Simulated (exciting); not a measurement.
**Core excitons at the Zn K edge of ZnS**

Wanted: the near-edge spectrum and the bound core excitons at the Zn K edge of ZnS. The measurement to meet: micro-XANES in fluorescence mode, self-absorption corrected on natural sphalerite, reported in Combined micro X-ray absorption and fluorescence spectroscopy to map phases of complex systems: the case of sphalerite (pmc:6906441, 2019), with feature α at 9662.6 eV and feature β at 9665.2 eV.

Program: exciting sodium. Level of theory: X-ray absorption, core-level Bethe-Salpeter equation, exchange and statically screened direct term, Tamm-Dancoff, all-electron LAPW+lo PBE. Results are calculated unless marked as measured.

Report form: the programs' logs are mostly left out.

The database entry behind the starting cell differs from later determinations by our own check (about 0.1 % short), so it need not match the best structure at ambient conditions.

### 1. Starting point

The structure is cubic, space group F-43m (No. 216). Conventional cell: a = 5.404 Å, b = 5.404 Å, c = 5.404 Å, α = 90.00°, β = 90.00°, γ = 90.00°. Nearest to Zn lie 4 S at 2.34 Å. Nearest to S lie 4 Zn at 2.34 Å. Farther neighbours and most contacts between anions are not listed.

As a file:

```cif
data_structure
_symmetry_space_group_name_H-M 'F-43m'
_symmetry_Int_Tables_number 216
_cell_length_a 5.4040
_cell_length_b 5.4040
_cell_length_c 5.4040
_cell_angle_alpha 90.000
_cell_angle_beta 90.000
_cell_angle_gamma 90.000
_cell_volume 157.81
loop_
_atom_site_label
_atom_site_type_symbol
_atom_site_symmetry_multiplicity
_atom_site_Wyckoff_symbol
_atom_site_fract_x
_atom_site_fract_y
_atom_site_fract_z
_atom_site_occupancy
Zn1 Zn 4 c 0.25000 0.25000 0.25000 1
S1 S 4 a 0.00000 0.00000 0.00000 1
```

Differences between curves are given as r.m.s. difference over r.m.s. height.

### 2. Ground state

The species files are the program's own, with muffin-tin radii set in the input.

Contents of input.xml:

```
<input>
  <title>ZnS</title>
  <structure speciespath="." autormt="false" epslat="1.0e-5">
    <crystal>
      <basevect>0.0000000000 5.1060399878 5.1060399878</basevect>
      <basevect>5.1060399878 0.0000000000 5.1060399878</basevect>
      <basevect>5.1060399878 5.1060399878 0.0000000000</basevect>
    </crystal>
    <species speciesfile="Zn.xml" rmt="2.240">
      <atom coord="0.7500000000 0.7500000000 0.7500000000"/>
    </species>
    <species speciesfile="S.xml" rmt="2.049">
      <atom coord="0.0000000000 0.0000000000 0.0000000000"/>
    </species>
  </structure>
  <groundstate do="fromscratch" xctype="GGA_PBE" ngridk="5 5 5" rgkmax="7" gmaxvr="14" nempty="8" swidth="0.001" maxscl="100" epsengy="1e-5"/>
</input>
```

Started as:

```bash
OMP_NUM_THREADS=1 mpirun -n 2 exciting
```

Wall time 15 s (2 MPI ranks of Arm Neoverse V1, shared host).

The mesh shows a gap of 2.10 eV. Core levels (Dirac, from the valence top):

| atom | level | energy (eV) |
| --- | --- | --- |
| Zn | 2s1/2 | -1153.6 |
| Zn | 2p1/2 | -1015.4 |
| Zn | 2p3/2 | -991.5 |
| Zn | 3s1/2 | -124.9 |
| S | 1s1/2 | -2398.6 |
| S | 2s1/2 | -204.7 |
| S | 2p1/2 | -150.3 |
| S | 2p3/2 | -149.1 |

### 3. A richer basis for the empty states

Each species file gets more local orbitals, built from u and its energy derivative at 0.15 Ha and u at 0.9 Ha.

input.xml is that of step 2.

Contents of SPECIES.xml, added lines:

```
<lo l="L">  <!-- L = 0, 1, 2 -->
  <wf matchingOrder="0" trialEnergy="0.1500" searchE="false"/>
  <wf matchingOrder="1" trialEnergy="0.1500" searchE="false"/>
  <wf matchingOrder="0" trialEnergy="0.9000" searchE="false"/>
</lo>
```

Started as:

```bash
OMP_NUM_THREADS=1 mpirun -n 2 exciting
```

The job ended after 20 s (2 MPI ranks).

Against the first ground state the total energy moves by -11 meV an atom and the gap by 0.00 eV.

### 4. Screening, kernels and BSE for Zn atom 1

The absorber has 4 S at 2.34 Å (tetrahedral, site symmetry -43m).

input.xml, as its differences from that of step 3:

```diff
@@ -15,3 +15,20 @@
   </structure>
-  <groundstate do="fromscratch" xctype="GGA_PBE" ngridk="5 5 5" rgkmax="7" gmaxvr="14" nempty="8" swidth="0.001" maxscl="100" epsengy="1e-5"/>
+  <groundstate do="skip" xctype="GGA_PBE" ngridk="5 5 5" rgkmax="7" gmaxvr="14" nempty="8" swidth="0.001" maxscl="100" epsengy="1e-5"/>
+  <xs xstype="BSE" ngridk="5 5 5" ngridq="5 5 5" vkloff="0.097 0.273 0.493" rgkmax="7" nempty="20" gqmax="3" lmaxapwwf="5" lmaxemat="2" broad="0.03050" tevout="true">
+    <energywindow intv="349.454 351.070" points="439"/>
+    <screening screentype="full" nempty="37"/>
+    <BSE xas="true" xasspecies="1" xasatom="1" xasedge="K" bsetype="singlet" nstlxas="1 16"/>
+    <qpointset>
+      <qpoint>0 0 0</qpoint>
+    </qpointset>
+    <plan>
+      <doonly task="xsgeneigvec"/>
+      <doonly task="writepmatxs"/>
+      <doonly task="scrgeneigvec"/>
+      <doonly task="scrwritepmat"/>
+      <doonly task="screen"/>
+      <doonly task="scrcoulint"/>
+      <doonly task="exccoulint"/>
+    </plan>
+  </xs>
 </input>
```

Contents of input.xml for the last start (plan only):

```
  <plan>
    <doonly task="bse"/>
  </plan>
```

Started as:

```bash
OMP_NUM_THREADS=1 mpirun -n 2 exciting
OMP_NUM_THREADS=2 exciting
```

Wall time 22 min (2 MPI ranks).

Wall time by task: xsgeneigvec 4.9 s, writepmatxs 14 s, scrgeneigvec 4 s, scrwritepmat 2.2 s, screen 2.7 min, scrcoulint 8.3 min, exccoulint 9.3 min, bse 53 s.

The Zn K spectrum of Zn atom 1 (energy from the Kohn–Sham onset, core level to the lowest empty state found on the meshes used, 9521.11 eV; the ground-state mesh sets it, and the shifted mesh has its lowest transition 0.52 eV above it; Im ε scaled to the maximum of the singlet run; cut below the end of the band set):

| E (eV) | Im ε |
| --- | --- |
| -6.0 | 0.03 |
| -5.5 | 0.03 |
| -5.0 | 0.03 |
| -4.5 | 0.04 |
| -4.0 | 0.04 |
| -3.5 | 0.05 |
| -3.0 | 0.06 |
| -2.5 | 0.07 |
| -2.0 | 0.08 |
| -1.5 | 0.11 |
| -1.0 | 0.14 |
| -0.5 | 0.20 |
| 0.0 | 0.31 |
| 0.5 | 0.50 |
| 1.0 | 0.71 |
| 1.5 | 0.77 |
| 2.0 | 0.77 |
| 2.5 | 0.83 |
| 3.0 | 0.94 |
| 3.5 | 1.00 |
| 4.0 | 0.96 |
| 4.5 | 0.87 |
| 5.0 | 0.74 |
| 5.5 | 0.64 |
| 6.0 | 0.58 |
| 6.5 | 0.56 |
| 7.0 | 0.55 |
| 7.5 | 0.58 |
| 8.0 | 0.62 |
| 8.5 | 0.61 |
| 9.0 | 0.57 |
| 9.5 | 0.54 |
| 10.0 | 0.55 |
| 10.5 | 0.59 |
| 11.0 | 0.60 |
| 11.5 | 0.61 |
| 12.0 | 0.62 |
| 12.5 | 0.61 |
| 13.0 | 0.59 |
| 13.5 | 0.59 |
| 14.0 | 0.57 |
| 14.5 | 0.55 |
| 15.0 | 0.56 |
| 15.5 | 0.57 |
| 16.0 | 0.58 |
| 16.5 | 0.56 |
| 17.0 | 0.54 |
| 17.5 | 0.53 |
| 18.0 | 0.50 |
| 18.5 | 0.47 |
| 19.0 | 0.44 |
| 19.5 | 0.41 |

Maxima (height): 3.4 eV (1.00), 8.1 eV (0.62), 12.0 eV (0.62) and 15.9 eV (0.58).

The Hamiltonian has 4000 rows. The lowest groups of eigenvalues and the brightest ones, on the scale above (the program counts from the shifted mesh's onset, 0.52 eV higher). Core spinors bring spin-forbidden partners, so dark means forbidden by spin or by symmetry, and the shifted mesh splits states that symmetry would keep together:

| energy (eV) | states within 10 meV | relative strength |
| --- | --- | --- |
| -0.024 | 2 | 0.0056 |
| 0.315 | 2 | 0.0036 |
| 0.621 | 2 | 0.048 |
| 0.816 | 2 | 0.32 |
| 0.887 | 2 | 0.97 |
| 0.926 | 2 | 0.84 |
| 0.996 | 2 | 1.00 |
| 1.062 | 2 | 0.70 |
| 2.981 | 2 | 0.78 |
| 3.155 | 4 | 0.69 |
| 3.380 | 4 | 0.60 |

### 5. Independent particles

input.xml, as its differences from that of step 4:

```diff
@@ -19,3 +19,3 @@
     <screening screentype="full" nempty="37"/>
-    <BSE xas="true" xasspecies="1" xasatom="1" xasedge="K" bsetype="singlet" nstlxas="1 16"/>
+    <BSE xas="true" xasspecies="1" xasatom="1" xasedge="K" bsetype="IP" nstlxas="1 16"/>
     <qpointset>
@@ -24,9 +24,3 @@
     <plan>
-      <doonly task="xsgeneigvec"/>
-      <doonly task="writepmatxs"/>
-      <doonly task="scrgeneigvec"/>
-      <doonly task="scrwritepmat"/>
-      <doonly task="screen"/>
-      <doonly task="scrcoulint"/>
-      <doonly task="exccoulint"/>
+      <doonly task="bse"/>
     </plan>
```

Started as:

```bash
OMP_NUM_THREADS=2 exciting
```

Run time: 1.5 s. Hardware: 2 threads.

Maxima (height): 5.2 eV (0.85), 8.9 eV (0.64), 13.0 eV (0.66) and 16.9 eV (0.70). Against the singlet run the r.m.s. difference is 39 %. Moving the earlier curve by +2.3 eV leaves 18 %. The highest maximum lies at 5.2 eV (0.85), against 3.4 eV (1.00).

### 6. Exchange alone

input.xml, as its differences from that of step 5:

```diff
@@ -19,3 +19,3 @@
     <screening screentype="full" nempty="37"/>
-    <BSE xas="true" xasspecies="1" xasatom="1" xasedge="K" bsetype="IP" nstlxas="1 16"/>
+    <BSE xas="true" xasspecies="1" xasatom="1" xasedge="K" bsetype="RPA" nstlxas="1 16"/>
     <qpointset>
```

Started as:

```bash
OMP_NUM_THREADS=2 exciting
```

Wall time 52 s (2 threads).

Maxima (height): 5.2 eV (0.85), 8.9 eV (0.64), 13.0 eV (0.66) and 16.9 eV (0.70). The spectrum is that of the independent-particle run within 1 %.

### 7. Direct term alone

input.xml, as its differences from that of step 6:

```diff
@@ -19,3 +19,3 @@
     <screening screentype="full" nempty="37"/>
-    <BSE xas="true" xasspecies="1" xasatom="1" xasedge="K" bsetype="RPA" nstlxas="1 16"/>
+    <BSE xas="true" xasspecies="1" xasatom="1" xasedge="K" bsetype="triplet" nstlxas="1 16"/>
     <qpointset>
```

Started as:

```bash
OMP_NUM_THREADS=2 exciting
```

The job ended after 52 s (2 threads).

Maxima (height): 3.4 eV (1.00), 8.1 eV (0.62), 12.0 eV (0.62) and 15.9 eV (0.58). The spectrum is that of the singlet run within 1 %.

### 8. Ground state with other settings

In this try the input is made faulty on purpose, to show what that does.

Contents of input.xml:

```
<input>
  <title>ZnS</title>
  <structure speciespath="." autormt="false" epslat="1.0e-5">
    <crystal>
      <basevect>0.0000000000 5.1060399878 5.1060399878</basevect>
      <basevect>5.1060399878 0.0000000000 5.1060399878</basevect>
      <basevect>5.1060399878 5.1060399878 0.0000000000</basevect>
    </crystal>
    <species speciesfile="Zn.xml" rmt="2.240">
      <atom coord="0.7500000000 0.7500000000 0.7500000000"/>
    </species>
    <species speciesfile="S.xml" rmt="2.049">
      <atom coord="0.0000000000 0.0000000000 0.0000000000"/>
    </species>
  </structure>
  <groundstate do="fromscratch" xctype="GGA_PBE" ngridk="5 5 5" rgkmax="7" gmaxvr="14" nempty="8" swidth="0.001" maxscl="3" epsengy="1e-5"/>
</input>
```

SPECIES.xml, added lines is that of step 3.

Started as:

```bash
OMP_NUM_THREADS=1 mpirun -n 2 exciting
```

It took 4.5 s on 2 MPI ranks.

The run stopped without converging, so none of its numbers is a property of the system.

The fault put into the input: the self-consistent loop is cut at three steps.

### 9. The levels of theory side by side

| level | curve passes 0.15 (eV) | highest maximum (eV) | its height |
| --- | --- | --- | --- |
| IP | 1.1 | 5.2 | 0.85 |
| RPA | 1.1 | 5.2 | 0.85 |
| direct only | -0.9 | 3.4 | 1.00 |
| singlet | -0.9 | 3.4 | 1.00 |

| E (eV) | IP | RPA | direct only | singlet |
| --- | --- | --- | --- | --- |
| -6.0 | 0.02 | 0.02 | 0.03 | 0.03 |
| -5.0 | 0.02 | 0.02 | 0.03 | 0.03 |
| -4.0 | 0.02 | 0.02 | 0.04 | 0.04 |
| -3.0 | 0.03 | 0.03 | 0.06 | 0.06 |
| -2.0 | 0.04 | 0.04 | 0.08 | 0.08 |
| -1.0 | 0.05 | 0.05 | 0.14 | 0.14 |
| 0.0 | 0.08 | 0.08 | 0.31 | 0.31 |
| 1.0 | 0.15 | 0.15 | 0.71 | 0.71 |
| 2.0 | 0.29 | 0.29 | 0.77 | 0.77 |
| 3.0 | 0.40 | 0.40 | 0.94 | 0.94 |
| 4.0 | 0.60 | 0.60 | 0.96 | 0.96 |
| 5.0 | 0.83 | 0.83 | 0.74 | 0.74 |
| 6.0 | 0.76 | 0.76 | 0.58 | 0.58 |
| 7.0 | 0.61 | 0.61 | 0.55 | 0.55 |
| 8.0 | 0.57 | 0.57 | 0.62 | 0.62 |
| 9.0 | 0.64 | 0.64 | 0.57 | 0.57 |
| 10.0 | 0.56 | 0.56 | 0.55 | 0.55 |
| 11.0 | 0.57 | 0.57 | 0.60 | 0.60 |
| 12.0 | 0.62 | 0.62 | 0.62 | 0.62 |
| 13.0 | 0.66 | 0.66 | 0.59 | 0.59 |
| 14.0 | 0.66 | 0.66 | 0.57 | 0.57 |
| 15.0 | 0.62 | 0.62 | 0.56 | 0.56 |
| 16.0 | 0.66 | 0.66 | 0.58 | 0.58 |
| 17.0 | 0.70 | 0.70 | 0.54 | 0.54 |
| 18.0 | 0.69 | 0.69 | 0.50 | 0.50 |
| 19.0 | 0.65 | 0.65 | 0.44 | 0.44 |

### 10. Against the measurement

The computed energies are raised by 138.0 eV, which puts the computed line on the measured feature α. Each other feature is matched to a computed maximum within 0.8 eV or a fifth of its distance from that line, whichever is more; this matching is ours and leans towards agreement, and the line to align on was chosen with computed spectra in view. The paper's table may not list every feature of the spectrum.

| feature | measured (eV) | BSE (eV) | its height | difference (eV) |
| --- | --- | --- | --- | --- |
| feature α | 9662.6 | 9662.6 | 1.00 | set |
| feature β | 9665.2 | none; nearest 9667.3 |  |  |

### 11. What came out

```yaml
absorber_and_edge: Zn K, atom 1
surroundings: 4 S at 2.34 Å (tetrahedral, site symmetry -43m)
first_bright_state: 0.82 eV from the Kohn–Sham onset, on this mesh
highest_maximum: 3.4 eV
cost_of_the_bse_run: 22 min on 2 MPI ranks of Arm Neoverse V1, shared host; the last task ran on as many threads
```

**Reading.** Against pmc:6906441, no separation can be compared; no computed maximum stands for the feature β. Is a core exciton bound? Undecided on this mesh: the first bright state (over 5 % of the brightest) lies at 0.82 eV from the Kohn–Sham onset and at 0.30 eV from the lowest bare transition of its own mesh; weaker or dark states reach down to -0.02 eV. Exchange alone changes the independent-particle spectrum by 0.0 % r.m.s. Leaving exchange out of the full kernel changes the spectrum by 0.0 % r.m.s. A mesh of 125 points doesn't converge binding energies. Exchange and the short-range direct term aren't converged in the kernel cutoff. The zero comes from the unshifted 5×5×5 ground-state mesh; it is exact only where the band minimum lies on that mesh. The Kohn–Sham onset, 9521 eV, is no photon energy (tabulated edge of the element: 9659 eV): the scale needs a rigid shift. No quasiparticle correction widens the gap or stretches the bands. Vibrations and energy-dependent lifetimes are left out. The structure is a published determination, not relaxed.

[Logs are printed without paths, hosts, clocks, repeated set-up lines and the standing remarks that a program may print on its own settings, such as how far it seeks lower states.]

[Hosts, paths, dates, database ids (printed as entryN), source tags and the programs' standing remarks are cut or masked in the printed files.]
